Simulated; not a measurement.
# RbCl (Fm-3m): vibrational entropy S against temperature, fitted and tested on a withheld row

The database entry behind the starting cell differs from later determinations by our own check (about 0.5 % short), so it need not match the best structure at ambient conditions.

System: RbCl (Fm-3m), 1 Rb and 1 Cl in the cell. Cell as run: a = 4.736, b = 4.736, c = 4.736 Å, angles 60.0, 60.0, 60.0°, 2 atoms. From the study “RbCl (Fm-3m): from the cell to its phonons”.

Method: DFT PBE, scalar-relativistic, plane waves, PAW. Settings shared by all rows: cutoff 420 eV, 8×8×8 k-mesh, 4×4×4 q-mesh, fixed occupations. Without the field, the optical modes at Γ form one degenerate level at 102 cm⁻¹. With the macroscopic field of the longitudinal modes the top of the zone-centre spectrum lies at 161 cm⁻¹, against 102 cm⁻¹ without it. These are harmonic frequencies at zero temperature: anharmonic shifts, linewidths and thermal expansion are left out.

Harmonic thermodynamic functions per atom, from the density of states. Interpolated from a 4×4×4 q mesh.

Results; the value marked ? is withheld:

```tsv
temperature (K)	vibrational entropy S (J/mol-atom/K)
0	0.00
50	10.31
100	23.54
200	39.61
300	49.48
400	56.57
500	62.10
600	?
700	70.46
800	73.78
900	76.71
1000	79.33
```

Q: Fit the rows given and predict the vibrational entropy S at temperature = 600 K.

**Law.** At high temperature the harmonic entropy is S = 3R [ln(T/θ₀) + 1] + b/T², with kθ₀ the geometric mean of ħω, so S − 3R ln T is a straight line in 1/T² (3R = 24.943 J/(mol K), T in K). Only rows from 300 K up are used. In symbols, S − 3R ln T = c0 + c1 (10⁴/T²), with vibrational entropy S in J/mol-atom/K.

**Fit.** Least squares on 7 rows: the means are 0.0388556 for 10⁴/T² and -92.9177 for S − 3R ln T; the sums about the means are Sxx = 0.00819644 and Sxy = 0.0143398. So c1 = Sxy/Sxx = 1.7495 and c0 = -92.9177 − c1 × 0.0388556 = -92.9856.

```tsv
temperature (K)	10⁴/T²	S − 3R ln T	computed	fit	computed − fit
300	0.11111	-92.7917	49.48	49.481	-0.001
400	0.0625	-92.8775	56.57	56.571	-0.001
500	0.04	-92.9135	62.10	62.098	0.002
700	0.020408	-92.9462	70.46	70.456	0.004
800	0.015625	-92.9569	73.78	73.779	0.001
900	0.012346	-92.9649	76.71	76.711	-0.001
1000	0.01	-92.9729	79.33	79.335	-0.005
```

The intercept is 3R (1 − ln θ₀), so θ₀ = exp(1 − c0/3R) = 113 K, or 78.6 cm⁻¹.

**Prediction.** At temperature = 600 K, 10⁴/T² = 0.027778, the fit gives S − 3R ln T = -92.9370, so the law predicts 66.624 J/mol-atom/K. The computed value is 66.62 J/mol-atom/K, within one unit of its last digit of the prediction. The row lies between fitted rows, so this is an interpolation.

The run (DFPT phonons, PBE, RbCl, 2 atoms, k-mesh 8×8×8, cutoff 420 eV, q-mesh 4×4×4) took 89 s on 4 threads of Arm Neoverse V1, shared host.

[Logs are printed without paths, hosts, clocks, repeated set-up lines and the standing remarks that a program may print on its own settings, such as how far it seeks lower states.]

[Hosts, paths, dates, database ids (printed as entryN), source tags and the programs' standing remarks are cut or masked in the printed files.]
